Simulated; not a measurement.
**V_O (site 2) (+1) in a 72-atom cell of Li2Si2O5 (Ccc2)**

Aim: the structure, spin and electronic states of V_O (site 2) in Li2Si2O5 (Ccc2) with charge +1. The model is a cell of 72 host atoms with 1 O taken out.

Program: an electronic-structure code. Level of theory: plane-wave PAW DFT, PBEsol; relaxation and single points of a defect supercell at fixed charge in a uniform background. Results are calculated unless marked as measured.

## Step 1: The structure

The cell holds 71 atoms: 16 Li, 16 Si and 39 O. Cell: a = 9.579 Å, b = 11.652 Å, c = 7.893 Å, α = 111.7°, β = 90.0°, γ = 90.0°. It derives from Li2Si2O5 (space group Ccc2). Nearest the centre at fractional (0.535, 0.271, 0.274): Si44 at 1.66 Å, Si6 at 1.66 Å, Li2 at 2.04 Å, O51 at 2.64 Å, O16 at 2.64 Å, O31 at 2.65 Å, O48 at 2.67 Å, O47 at 2.67 Å. The cell carries charge +1.

As a file:

```xyz
71
Lattice="0.0000 0.0000 9.5794 -11.6521 0.0000 0.0000 2.9130 -7.3355 0.0000" Properties=species:S:1:pos:R:3 pbc="T T T"
Li    2.0270   -6.4921    1.9335
Li   -0.8861   -0.8434    4.3284
Li   -2.0270   -6.4921    4.3284
Li   -4.9400   -0.8434    1.9335
Si    0.9084   -5.1679    4.3415
Si   -3.8214   -2.1676    4.3415
Si   -0.9084   -5.1679    1.9466
Si   -2.0047   -2.1676    1.9466
O    -1.9328   -6.2937    2.4002
O    -4.8458   -1.0418    0.0053
O    -1.4565   -3.6677    2.2298
O    -0.9803   -1.0418    2.4002
O     1.4565   -3.6677    4.6247
O    -2.3603   -2.0123    0.3338
O     0.5527   -5.3232    2.7286
O    -3.4657   -2.0123    2.7286
O    -0.5527   -5.3232    0.3338
O     1.9328   -6.2937    0.0053
Li   -3.7991   -6.4921    1.9335
Li   -6.7121   -0.8434    4.3284
Li   -7.8530   -6.4921    4.3284
Li  -10.7660   -0.8434    1.9335
Si   -4.9177   -5.1679    4.3415
Si   -9.6474   -2.1676    4.3415
Si   -6.7344   -5.1679    1.9466
Si   -7.8307   -2.1676    1.9466
O    -7.7588   -6.2937    2.4002
O   -10.6719   -1.0418    0.0053
O    -7.2826   -3.6677    2.2298
O    -6.8063   -1.0418    2.4002
O    -4.3695   -3.6677    4.6247
O    -8.1864   -2.0123    0.3338
O    -5.2733   -5.3232    2.7286
O    -9.2918   -2.0123    2.7286
O    -6.3788   -5.3232    0.3338
O    -3.8933   -6.2937    0.0053
Li    2.0270   -6.4921    6.7232
Li   -0.8861   -0.8434    9.1181
Li   -2.0270   -6.4921    9.1181
Li   -4.9400   -0.8434    6.7232
Si    0.9084   -5.1679    9.1312
Si   -3.8214   -2.1676    9.1312
Si   -0.9084   -5.1679    6.7363
Si   -2.0047   -2.1676    6.7363
O    -1.9328   -6.2937    7.1899
O    -4.8458   -1.0418    4.7950
O    -1.4565   -3.6677    7.0195
O    -0.9803   -1.0418    7.1899
O     1.4565   -3.6677    9.4144
O     0.5527   -5.3232    7.5183
O    -3.4657   -2.0123    7.5183
O    -0.5527   -5.3232    5.1235
O     1.9328   -6.2937    4.7950
Li   -3.7991   -6.4921    6.7232
Li   -6.7121   -0.8434    9.1181
Li   -7.8530   -6.4921    9.1181
Li  -10.7660   -0.8434    6.7232
Si   -4.9177   -5.1679    9.1312
Si   -9.6474   -2.1676    9.1312
Si   -6.7344   -5.1679    6.7363
Si   -7.8307   -2.1676    6.7363
O    -7.7588   -6.2937    7.1899
O   -10.6719   -1.0418    4.7950
O    -7.2826   -3.6677    7.0195
O    -6.8063   -1.0418    7.1899
O    -4.3695   -3.6677    9.4144
O    -8.1864   -2.0123    5.1235
O    -5.2733   -5.3232    7.5183
O    -9.2918   -2.0123    7.5183
O    -6.3788   -5.3232    5.1235
O    -3.8933   -6.2937    4.7950
```

Screening for the image-charge correction: ε∞ = (2.52, 2.54, 2.57), ε0 = (5.05, 4.97, 5.61), from a response run on this crystal (DFPT, PBEsol) at that run's own cell.

The cell's shortest repeat is 7.9 Å.

The total moment is held at 1 μB.

## Step 2: Relaxing the atoms, PBEsol

Each atom starts 0.08 Å or so off its site in a random direction. Forces are taken at the zone centre alone. The cell holds 1 electron fewer than the neutral one, with a uniform background that keeps it neutral on the whole. The electron count is odd, so at least one spin is unpaired; this run locks the moment at 1 μB.

qp1_M1.relax_smeared/input.yaml reads:

```yaml
crystal:
  lattice:
    - [0.0, 0.0, 4.78970753]
    - [-5.82605845, 0.0, 0.0]
    - [2.91302923, -7.33548515, 0.0]
  atoms:
    - { symbol: Li, position: [0.4036826, 0.0946009, 0.88502499] }
    - { symbol: Li, position: [0.9036826, 0.20957591, 0.11497501] }
    - { symbol: Li, position: [0.9036826, 0.79042409, 0.88502499] }
    - { symbol: Li, position: [0.4036826, 0.9053991, 0.11497501] }
    - { symbol: Si, position: [0.90641504, 0.19633901, 0.70450233] }
    - { symbol: Si, position: [0.90641504, 0.80366099, 0.29549767] }
    - { symbol: Si, position: [0.40641504, 0.50816333, 0.70450233] }
    - { symbol: Si, position: [0.40641504, 0.49183667, 0.29549767] }
    - { symbol: O, position: [0.50111215, 0.76073734, 0.85798032] }
    - { symbol: O, position: [0.00111215, 0.90275702, 0.14201968] }
    - { symbol: O, position: [0.46554777, 0.5, 0.5] }
    - { symbol: O, position: [0.50111215, 0.23926266, 0.14201968] }
    - { symbol: O, position: [0.96554777, 0.0, 0.5] }
    - { symbol: O, position: [0.06968366, 0.54229036, 0.27432141] }
    - { symbol: O, position: [0.56968366, 0.26796895, 0.72567859] }
    - { symbol: O, position: [0.56968366, 0.73203105, 0.27432141] }
    - { symbol: O, position: [0.06968366, 0.45770964, 0.72567859] }
    - { symbol: O, position: [0.00111215, 0.09724298, 0.85798032] }
  supercell: [2, 2, 1]
  defects: [{ vacancy: 49 }]
total_charge: 1
basis:
  ecutwfc: 420
  xc_grid: 2
hamiltonian:
  xc: pbesol
kpoints:
  mp_grid: { grid: [1, 1, 1] }
magnetization:
  spin_polarized: true
  initial_magnetization: 1
  spin_locking: { lock_magnetization: hard }
scf:
  occupations: { method: fermi_dirac, width: 0.01 }
  max_iter: 100
output:
  forces: true
  charged_corrections: { epsilon: [2.52, 2.54, 2.57], static_epsilon: [5.05, 4.97, 5.61] }
relax:
  f_tol: 0.01
  max_steps: 80
  random_displacement: { amplitude: 0.08, seed: 7 }
checkpoint:
  write: "../qp1_M1.relax_smeared.run"
  compress: false
  write_wavefunctions: true
  write_every: 100000
```

On the command line:

```sh
dft run input.yaml --threads 4 --pin off --max-ram 7536MiB --backend cpu --events-out ev --progress --plain --runs-dir out
```

Numbers of over 12 decimals in the logs are rounded to 6 here.

Output:

```text
[... repeated set-up lines and file paths are left out, and long positions are rounded to six places ...]
Engine: dft, x86_64-unknown-linux-gnu
Pseudopotentials: kind: paw
Pseudopotential: Li, paw, valence charge 3, recommended cutoff 420 eV (normal), Li.paw
Pseudopotential: Si, paw, valence charge 4, recommended cutoff 420 eV (normal), Si.paw
Pseudopotential: O, paw, valence charge 6, recommended cutoff 420 eV (normal), O.paw
Functional definition: PBEsol
  exchange = pbesol_x
  correlation = pbesol_c
Crystal: 71 atoms, lattice volume = 818.790 Å³
Basis set: ecut = 420 eV, 15989 PW (Γ), exchange–correlation on 144×160×108 points (8 copies of the dense FFT grid, shifted against one another)
Bands: 244, of which v1, the nominal top of the filled ones, is band 173 counted from 1 (172 counted from 0)
Symmetry: 1 space group operations
k-points: 1
Non-local potential: Li, projectors of the file, l = 0: 3, l = 1: 2, l = 2: 1
Non-local potential: Si, projectors of the file, l = 0: 2, l = 1: 2, l = 2: 2
Non-local potential: O, projectors of the file, l = 0: 2, l = 1: 2, l = 2: 1
PAW form: soft (Blöchl's): semilocal exchange-correlation on the pseudo side does not see the compensation charge
PAW frozen core: Si, regenerated for the run's functional, and the local potential with it (the file was generated under x = pbe(κ = 0.804, μ = 0.219515), c = pbe(β = 0.066725))
PAW frozen core: O, regenerated for the run's functional, and the local potential with it (the file was generated under x = pbe(κ = 0.804, μ = 0.219515), c = pbe(β = 0.066725))
PAW one-centre angular grid: Li, 110 points (default); XC on 64 Gauss nodes
PAW one-centre angular grid: Si, 110 points (default); XC on 64 Gauss nodes
PAW one-centre angular grid: O, 110 points (default); XC on 64 Gauss nodes
Initial density: superposition of atomic densities (chi_scale 0.1, normalization cell, long waves kept (reshape's long-wave potential 0.47 eV rms))
Starting moments: Σ|m| = 1 μB on 71 of 71 sites
Initial wavefunctions: pseudopotential atomic-orbital guess
Functional: x = pbesol(κ = 0.804, μ = 0.123457), c = pbesol(β = 0.046)
SCF iter   1: F=—  HF=-35192.933039 eV  |F-HF|=—  |Δ(HF+E_count)|=         —  Δρ=5.68e-2 (↑5.54e-2 ↓5.68e-2)  dr2=1.37e2  dr2_m=1.20e-1  M=1.000 μB ∫|m|=1.033 μB  β_m=0.30  ethr=3.10e-3  ⟨swp⟩=6.0  Hψ=2168  notcnv=0  defer=52
preconditioner: auto → Resta (q_TF=auto, 2.362 Å⁻¹)  ε∞=2.8  [insulator: Δε(μ)=0.689 eV  Ē_g=16.930 eV  σ=0.010 eV  W_gap=1.00  n_scr=182 (ndim 8)  ℏωp=23.0 eV  f_vac=0.004  D(μ)=0.00/eV (n_scr^D=0)  ε∞_Penn≈2.8]
spin=Collinear: Resta preconditioning applied to the charge; magnetization (m = ρ↑ − ρ↓) channel mixes plain (no charge-response kernel on spin).
SCF iter   2: F=—  HF=-35161.928085 eV  |F-HF|=—  |Δ(HF+E_count)|=    3.10e1  Δρ=3.05e-2 (↑2.63e-2 ↓3.05e-2)  dr2=4.31e1  dr2_m=4.69e-1  M=1.000 μB ∫|m|=1.039 μB  β_m=0.42  ethr=3.10e-3  ⟨swp⟩=3.0  Hψ=892  notcnv=0  defer=134
SCF iter   3: F=—  HF=-35152.672388 eV  |F-HF|=—  |Δ(HF+E_count)|=    9.26e0  Δρ=2.22e-2 (↑1.53e-2 ↓2.22e-2)  dr2=1.17e1  dr2_m=2.64e-1  M=1.000 μB ∫|m|=1.098 μB  β_m=0.43  ethr=3.10e-3  ⟨swp⟩=3.0  Hψ=891  notcnv=0  defer=134
SCF iter   4: F=—  HF=-35150.154303 eV  |F-HF|=—  |Δ(HF+E_count)|=    2.52e0  Δρ=1.33e-2 (↑7.53e-3 ↓1.33e-2)  dr2=3.33e0  dr2_m=2.23e-1  M=1.000 μB ∫|m|=1.103 μB  β_m=0.58  ethr=3.10e-3  ⟨swp⟩=2.0  Hψ=822  notcnv=0  defer=134
SCF iter   5: F=—  HF=-35150.130273 eV  |F-HF|=—  |Δ(HF+E_count)|=   2.40e-2  Δρ=1.11e-2 (↑5.87e-3 ↓1.11e-2)  dr2=2.64e0  dr2_m=1.15e-1  M=1.000 μB ∫|m|=1.125 μB  β_m=0.52  ethr=9.66e-4  ⟨swp⟩=3.0  Hψ=633  notcnv=0  defer=134
SCF iter   6: F=—  HF=-35149.675257 eV  |F-HF|=—  |Δ(HF+E_count)|=   4.55e-1  Δρ=5.89e-3 (↑2.00e-3 ↓5.89e-3)  dr2=5.85e-1  dr2_m=5.50e-2  M=1.000 μB ∫|m|=1.108 μB  β_m=0.62  ethr=7.66e-4  ⟨swp⟩=2.0  Hψ=649  notcnv=0  defer=134
SCF iter   7: F=—  HF=-35149.680415 eV  |F-HF|=—  |Δ(HF+E_count)|=   5.16e-3  Δρ=5.33e-3 (↑1.84e-3 ↓5.33e-3)  dr2=5.64e-1  dr2_m=4.33e-2  M=1.000 μB ∫|m|=1.111 μB  β_m=0.55  ethr=1.70e-4  ⟨swp⟩=3.0  Hψ=627  notcnv=0  defer=134
SCF iter   8: F=—  HF=-35149.669239 eV  |F-HF|=—  |Δ(HF+E_count)|=   1.12e-2  Δρ=8.84e-3 (↑7.05e-4 ↓8.84e-3)  dr2=1.22e0  dr2_m=1.41e-1  M=1.000 μB ∫|m|=1.114 μB  β_m=0.51  ethr=1.63e-4  ⟨swp⟩=2.5  Hψ=722  notcnv=0  defer=134
SCF iter   9: F=—  HF=-35149.657058 eV  |F-HF|=—  |Δ(HF+E_count)|=   1.22e-2  Δρ=2.36e-3 (↑9.36e-4 ↓2.36e-3)  dr2=1.12e-1  dr2_m=7.74e-3  M=1.000 μB ∫|m|=1.093 μB  β_m=0.43  ethr=1.63e-4  ⟨swp⟩=1.5  Hψ=463  notcnv=0  defer=134
SCF iter  10: F=—  HF=-35149.654383 eV  |F-HF|=—  |Δ(HF+E_count)|=   2.67e-3  Δρ=2.16e-3 (↑4.24e-4 ↓2.16e-3)  dr2=7.54e-2  dr2_m=7.96e-3  M=1.000 μB ∫|m|=1.092 μB  β_m=0.49  ethr=3.25e-5  ⟨swp⟩=2.0  Hψ=375  notcnv=0  defer=134
SCF iter  11: F=—  HF=-35149.653671 eV  |F-HF|=—  |Δ(HF+E_count)|=   7.13e-4  Δρ=7.62e-4 (↑2.17e-4 ↓7.62e-4)  dr2=9.38e-3  dr2_m=8.88e-4  M=1.000 μB ∫|m|=1.087 μB  β_m=0.45  ethr=2.19e-5  ⟨swp⟩=2.0  Hψ=361  notcnv=0  defer=134
SCF iter  12: F=—  HF=-35149.653896 eV  |F-HF|=—  |Δ(HF+E_count)|=   2.25e-4  Δρ=3.44e-4 (↑9.36e-5 ↓3.44e-4)  dr2=1.86e-3  dr2_m=2.24e-4  M=1.000 μB ∫|m|=1.086 μB  β_m=0.57  ethr=2.72e-6  ⟨swp⟩=2.0  Hψ=517  notcnv=0  defer=134
SCF iter  13: F=—  HF=-35149.655151 eV  |F-HF|=—  |Δ(HF+E_count)|=   1.25e-3  Δρ=2.36e-4 (↑6.34e-5 ↓2.36e-4)  dr2=8.79e-4  dr2_m=1.01e-4  M=1.000 μB ∫|m|=1.085 μB  β_m=0.51  ethr=5.38e-7  ⟨swp⟩=2.0  Hψ=601  notcnv=0  defer=134
SCF iter  14: F=—  HF=-35149.655170 eV  |F-HF|=—  |Δ(HF+E_count)|=   1.96e-5  Δρ=5.98e-5 (↑2.35e-5 ↓5.98e-5)  dr2=5.43e-5  dr2_m=5.29e-6  M=1.000 μB ∫|m|=1.086 μB  β_m=0.48  ethr=2.55e-7  ⟨swp⟩=2.0  Hψ=483  notcnv=0  defer=134
SCF iter  15: F=—  HF=-35149.655176 eV  |F-HF|=—  |Δ(HF+E_count)|=   5.68e-6  Δρ=1.90e-5 (↑1.32e-5 ↓1.90e-5)  dr2=6.43e-6  dr2_m=4.03e-7  M=1.000 μB ∫|m|=1.085 μB  β_m=0.52  ethr=1.57e-8  ⟨swp⟩=2.0  Hψ=511  notcnv=0  defer=134
SCF iter  16: F=—  HF=-35149.655179 eV  |F-HF|=—  |Δ(HF+E_count)|=   3.30e-6  Δρ=1.80e-5 (↑7.62e-6 ↓1.80e-5)  dr2=4.99e-6  dr2_m=4.23e-7  M=1.000 μB ∫|m|=1.085 μB  β_m=0.48  ethr=7.25e-10  ⟨swp⟩=4.0  Hψ=1231  notcnv=0
SCF iter  17: F=—  HF=-35149.655181 eV  |F-HF|=—  |Δ(HF+E_count)|=   1.21e-6  Δρ=9.56e-6 (↑3.04e-6 ↓9.56e-6)  dr2=1.43e-6  dr2_m=1.43e-7  M=1.000 μB ∫|m|=1.085 μB  β_m=0.41  ethr=7.25e-10  ⟨swp⟩=2.0  Hψ=1234  notcnv=0
SCF iter  18: F=—  HF=-35149.655181 eV  |F-HF|=—  |Δ(HF+E_count)|=   1.35e-7  Δρ=4.78e-6 (↑1.55e-6 ↓4.78e-6)  dr2=4.41e-7  dr2_m=3.56e-8  M=1.000 μB ∫|m|=1.085 μB  β_m=0.35  ethr=4.14e-10  ⟨swp⟩=3.0  Hψ=1014  notcnv=0
[...]
[... the SCF cycles and remarks between the steps are left out from here to the last step ...]
relax step   2: F+E_penalty+E_count = -35152.75814830 eV  Δ(F+E_penalty+E_count) = -3.103e0 eV  max|allowed force component| = 3.298e0 eV/Å  Δτ_max = 0.1377 Å  (11 SCF iters, dr2 threshold 1.00e-4 eV, accepted)
relax step   3: F+E_penalty+E_count = -35155.12059308 eV  Δ(F+E_penalty+E_count) = -2.362e0 eV  max|allowed force component| = 1.051e0 eV/Å  Δτ_max = 0.2000 Å  (8 SCF iters, dr2 threshold 1.00e-4 eV, accepted)
relax step   4: F+E_penalty+E_count = -35155.29860379 eV  Δ(F+E_penalty+E_count) = -1.780e-1 eV  max|allowed force component| = 4.772e-1 eV/Å  Δτ_max = 0.2000 Å  (7 SCF iters, dr2 threshold 1.00e-4 eV, accepted)
relax step   5: F+E_penalty+E_count = -35155.41471114 eV  Δ(F+E_penalty+E_count) = -1.161e-1 eV  max|allowed force component| = 1.570e-1 eV/Å  Δτ_max = 0.1348 Å  (7 SCF iters, dr2 threshold 2.31e-5 eV, accepted)
relax step   6: F+E_penalty+E_count = -35155.42508143 eV  Δ(F+E_penalty+E_count) = -1.037e-2 eV  max|allowed force component| = 9.713e-2 eV/Å  Δτ_max = 0.0182 Å  (6 SCF iters, dr2 threshold 2.67e-6 eV, accepted)
relax step   7: F+E_penalty+E_count = -35155.41497747 eV  Δ(F+E_penalty+E_count) = +1.010e-2 eV  max|allowed force component| = 1.404e-1 eV/Å  Δτ_max = 0.0921 Å  (9 SCF iters, dr2 threshold 1.02e-6 eV, rejected (line search))
relax step   8: F+E_penalty+E_count = -35155.43394122 eV  Δ(F+E_penalty+E_count) = -8.860e-3 eV  max|allowed force component| = 6.563e-2 eV/Å  Δτ_max = 0.0334 Å  (9 SCF iters, accepted)
relax step   9: F+E_penalty+E_count = -35155.43684246 eV  Δ(F+E_penalty+E_count) = -2.901e-3 eV  max|allowed force component| = 2.570e-2 eV/Å  Δτ_max = 0.0319 Å  (7 SCF iters, dr2 threshold 1.65e-6 eV, accepted)
relax step  10: F+E_penalty+E_count = -35155.43696242 eV  Δ(F+E_penalty+E_count) = -1.200e-4 eV  max|allowed force component| = 4.471e-2 eV/Å  Δτ_max = 0.0364 Å  (8 SCF iters, dr2 threshold 1.01e-7 eV, accepted)
relax step  11: F+E_penalty+E_count = -35155.43768954 eV  Δ(F+E_penalty+E_count) = -7.271e-4 eV  max|allowed force component| = 2.228e-2 eV/Å  Δτ_max = 0.0175 Å  (7 SCF iters, dr2 threshold 3.06e-7 eV, accepted)
relax step  12: F+E_penalty+E_count = -35155.43789291 eV  Δ(F+E_penalty+E_count) = -2.034e-4 eV  max|allowed force component| = 4.654e-3 eV/Å  Δτ_max = 0.0039 Å  (6 SCF iters, dr2 threshold 1.23e-7 eV, accepted)
iter 1 solved again at ethr=6.58e-12 eV; its pass at ethr=3.10e-3 eV (dr2=2.27e-8 eV) is discarded
SCF iter   1: F=—  HF=-35155.437893 eV  |F-HF|=—  |Δ(HF+E_count)|=         —  Δρ=1.11e-6 (↑1.11e-6 ↓1.06e-6)  dr2=2.27e-8  dr2_m=2.11e-10  M=1.000 μB ∫|m|=1.045 μB  β_m=0.30  ethr=6.58e-12  ⟨swp⟩=1.0  Hψ=1358  notcnv=0  defer=134
SCF iter   2: F=-35155.437893 eV  HF=-35155.437893 eV  |F-HF|=7.26e-9  |Δ(HF+E_count)|=   3.84e-9  Δρ=7.47e-7 (↑7.47e-7 ↓7.32e-7)  dr2=1.17e-8  dr2_m=1.25e-10  M=1.000 μB ∫|m|=1.045 μB  ethr=6.57e-12  ⟨swp⟩=2.0  Hψ=841  notcnv=0
SCF 13 converged in 2 iterations: F = -35155.437893 eV  dr2 = 1.17e-8
relax step  13: F+E_penalty+E_count = -35155.43789291 eV  Δ(F+E_penalty+E_count) = -3.551e-9 eV  max|allowed force component| = 4.658e-3 eV/Å  Δτ_max = 0.0000 Å  (2 SCF iters, accepted)
NSCF: frozen V_eff on 1 k-points
the band table was solved once a step of the walk had ended and its energy, with any forces and stress, was formed, with the checks that follow a solve (2332 applications of the Hamiltonian). They found nothing against the state; [...]
SCF converged after 2 iterations
Magnetization: 1.0000 μB (173.0000 up, 172.0000 down)
Absolute magnetization: 1.0486 μB (∫|ρ↑−ρ↓|, with the PAW one-centre terms)
Spin contamination: 0.0017 ħ² per cell (⟨S²⟩ above its minimum at these occupations)
Per-site moments (μB) at R_I (Å): [(6.468614397871435e-5, 0.795219), (0.000578085, 0.773839), (0.000269149, 0.793692), [... 68 left out ...]
Free energy (F): -35155.437893 eV
Harris-Foulkes:  -35155.437893 eV  (|F-HF|=7.26e-9)
Internal energy: -35155.437893 eV  (E = F + TS)
E sigma→0 (E₀):  -35155.437893 eV
Fermi energy:    3.499927 (↑ 5.401512, ↓ 3.286155) eV
--- Per-component energies (eV) ---
  E_band       = -2492.584785
  E_kinetic    = 7992.879524
  E_local      = -20646.759574  (includes V_loc(G=0)·N_el)
  E_nonlocal   = 1746.528081
  E_hartree    = 7361.810490
  E_xc         = -3914.210506
  E_vxc        = -4652.789986  (∫ρ·V_xc dr)
  E_paw        = -14270.003852  (= ΣΔE_a)
  E_vpaw       = -1656.163152  (= ΣTr[D̂ρ^β])
  E_aug_tail   = 0.099457  (compensation charges beyond the density's cutoff)
  E_ewald      = -13427.662711
  E_core_change = 1.881199  (= ΣΔE_core)
  E_smearing   = -0.000000  (= −TS)
  E_closure    = 0.000000  (closes the sum)
  E_deformation_potential = 12.838327  (in the stress; not in F)
  Σ components = -35155.437893   (vs F -35155.437893, Δ=0.00e0)
--- Forces (eV/Å), atoms counted from 1 ---
  atom   1  Li    -0.00013886    -0.00112966    -0.00022402
  atom   2  Li    -0.00115201     0.00011340     0.00060495
  [... 3 atoms left out ...]
  atom   6  Si    -0.00073896    -0.00005742    -0.00101613
  [... 1 atom left out ...]
  atom   8  Si    -0.00198670    -0.00302648     0.00003036
  [... 7 atoms left out ...]
  atom  16  O      0.00111069     0.00108034     0.00023268
  [... 14 atoms left out ...]
  atom  31  O     -0.00087229    -0.00123885     0.00023807
  [... 12 atoms left out ...]
  atom  44  Si     0.00159087    -0.00070828    -0.00371260
  [... 1 atom left out ...]
  atom  46  O     -0.00150553     0.00086943    -0.00077674
  atom  47  O     -0.00162239     0.00099115     0.00078838
  atom  48  O     -0.00063047     0.00070433     0.00340566
  [... 2 atoms left out ...]
  atom  51  O     -0.00031353    -0.00034314     0.00295019
  [... 20 atoms left out ...]
  max |Σ_I F_I| component: 1.90e-5 eV/Å
--- Charged-cell corrections in eV (Makov–Payne, q = +1.000 e, ε = [5.050, 4.970, 5.610]) ---
  F (periodic)     = -35155.437893  (uncorrected; the corrections below are reported, never added to it)
  E_corr1          = +0.409330  (monopole, q²α_M/2ε̄L, of the cell on which ε is isotropic)
  F Makov-Payne    = -35155.028563  (F + E_corr1; no measured alignment; for a localised charge, not one spread in a band: unchecked)
  no potential alignment in this run, which stands beside a crystal: run the host's input off dft write-host-input, and read the two finished runs by dft place-levels (neither reads a slab, a wire or a sheet, whose cell leaves a vacuum)
--- Band table (eV) ---
  k-point 0 ↑: bands = ["-39.1236", "-38.9407", "-38.8612", "-38.7556", [... 236 left out ...] "14.4120", "14.4712", "14.5022", "14.6510"]
  k-point 0 ↓: bands = ["-39.1220", "-38.9392", "-38.8582", "-38.7555", [... 236 left out ...] "14.4249", "14.4854", "14.5262", "14.6809"]
--- Relaxed structure (13 steps of the walk, 12 accepted, 0 SCFs on fresh bases) ---
  F+E_penalty+E_count = -35155.43789291 eV   max|allowed force component| = 4.658e-3 eV/Å
  atoms:
    - { symbol: Li, position: [0.198683, 0.046445, 0.885088] }
    - { symbol: Li, position: [0.451909, 0.086074, 0.096288] }
    [... 3 atoms left out ...]
    - { symbol: Si, position: [0.457255, 0.407889, 0.303329] }
    [... 1 atom left out ...]
    - { symbol: Si, position: [0.206994, 0.241122, 0.297032] }
    [... 7 atoms left out ...]
    - { symbol: O, position: [0.296473, 0.358313, 0.273372] }
    [... 14 atoms left out ...]
    - { symbol: O, position: [0.487566, 0.497254, 0.508293] }
    [... 12 atoms left out ...]
    - { symbol: Si, position: [0.698628, 0.258472, 0.301580] }
    [... 1 atom left out ...]
    - { symbol: O, position: [0.512080, 0.443927, 0.141648] }
    - { symbol: O, position: [0.710466, 0.259536, 0.503787] }
    - { symbol: O, position: [0.716507, 0.129594, 0.140531] }
    [... 2 atoms left out ...]
    - { symbol: O, position: [0.789371, 0.370410, 0.277990] }
    [... 20 atoms left out ...]
```

Elapsed: 60 s, on 4 threads of Intel Xeon 6975P-C (Granite Rapids), shared host; peak memory 1.5 GiB.

Step by step:

| step | energy less that of the first step (eV) | largest force component (eV/Å) |
| --- | --- | --- |
| 1 | 0.0000 | 5.7211 |
| 2 | -3.1030 | 3.2983 |
| 3 | -5.4654 | 1.0514 |
| 4 | -5.6434 | 0.4772 |
| 5 | -5.7595 | 0.1570 |
| 6 | -5.7699 | 0.0971 |
| 7 | -5.7598 | 0.1404 |
| 8 | -5.7788 | 0.0656 |
| 9 | -5.7817 | 0.0257 |
| 10 | -5.7818 | 0.0447 |
| 11 | -5.7825 | 0.0223 |
| 12 | -5.7827 | 0.0047 |
| 13 | -5.7827 | 0.0047 |

Relaxation step 7 was tried and not accepted.

The atoms that moved most (Å, from the sites as typed, ahead of the random displacement, the mean shift of all atoms taken out):

| atom | dx | dy | dz | length |
| --- | --- | --- | --- | --- |
| O48 | -0.124 | 0.017 | -0.325 | 0.349 |
| O47 | -0.104 | -0.022 | -0.213 | 0.238 |
| Li2 | 0.160 | 0.143 | 0.001 | 0.215 |
| Si44 | -0.132 | -0.039 | -0.043 | 0.144 |
| O16 | 0.083 | 0.013 | 0.112 | 0.140 |
| O13 | -0.120 | 0.066 | -0.025 | 0.140 |
| O46 | 0.082 | 0.009 | 0.111 | 0.138 |
| O63 | 0.093 | 0.086 | -0.001 | 0.127 |

The largest force component ends at 0.0047 eV/Å, within the tolerance of 0.01 eV/Å. The energy fell by 5.78 eV, counted from the randomly displaced start.

The atoms nearest to the centre after the run:

| atom | distance (Å) |
| --- | --- |
| Si44 | 1.598 |
| Si6 | 1.695 |
| Li2 | 2.240 |
| O48 | 2.362 |
| O16 | 2.500 |
| O47 | 2.512 |
| O46 | 2.599 |
| O31 | 2.639 |
| O51 | 2.694 |

(Part 1 of 2 ends here.)

[Logs are printed without paths, hosts, clocks, repeated set-up lines and the standing remarks that a program may print on its own settings, such as how far it seeks lower states.]

[Hosts, paths, dates, database ids (printed as entryN), source tags and the programs' standing remarks are cut or masked in the printed files.]

[A defect's name tells the site on which it was built; relaxed atoms can leave that site.]

[For some hosts the program warned that the k-mesh of the response run may be too coarse for force constants and the static dielectric constant; such warnings are not shown here.]
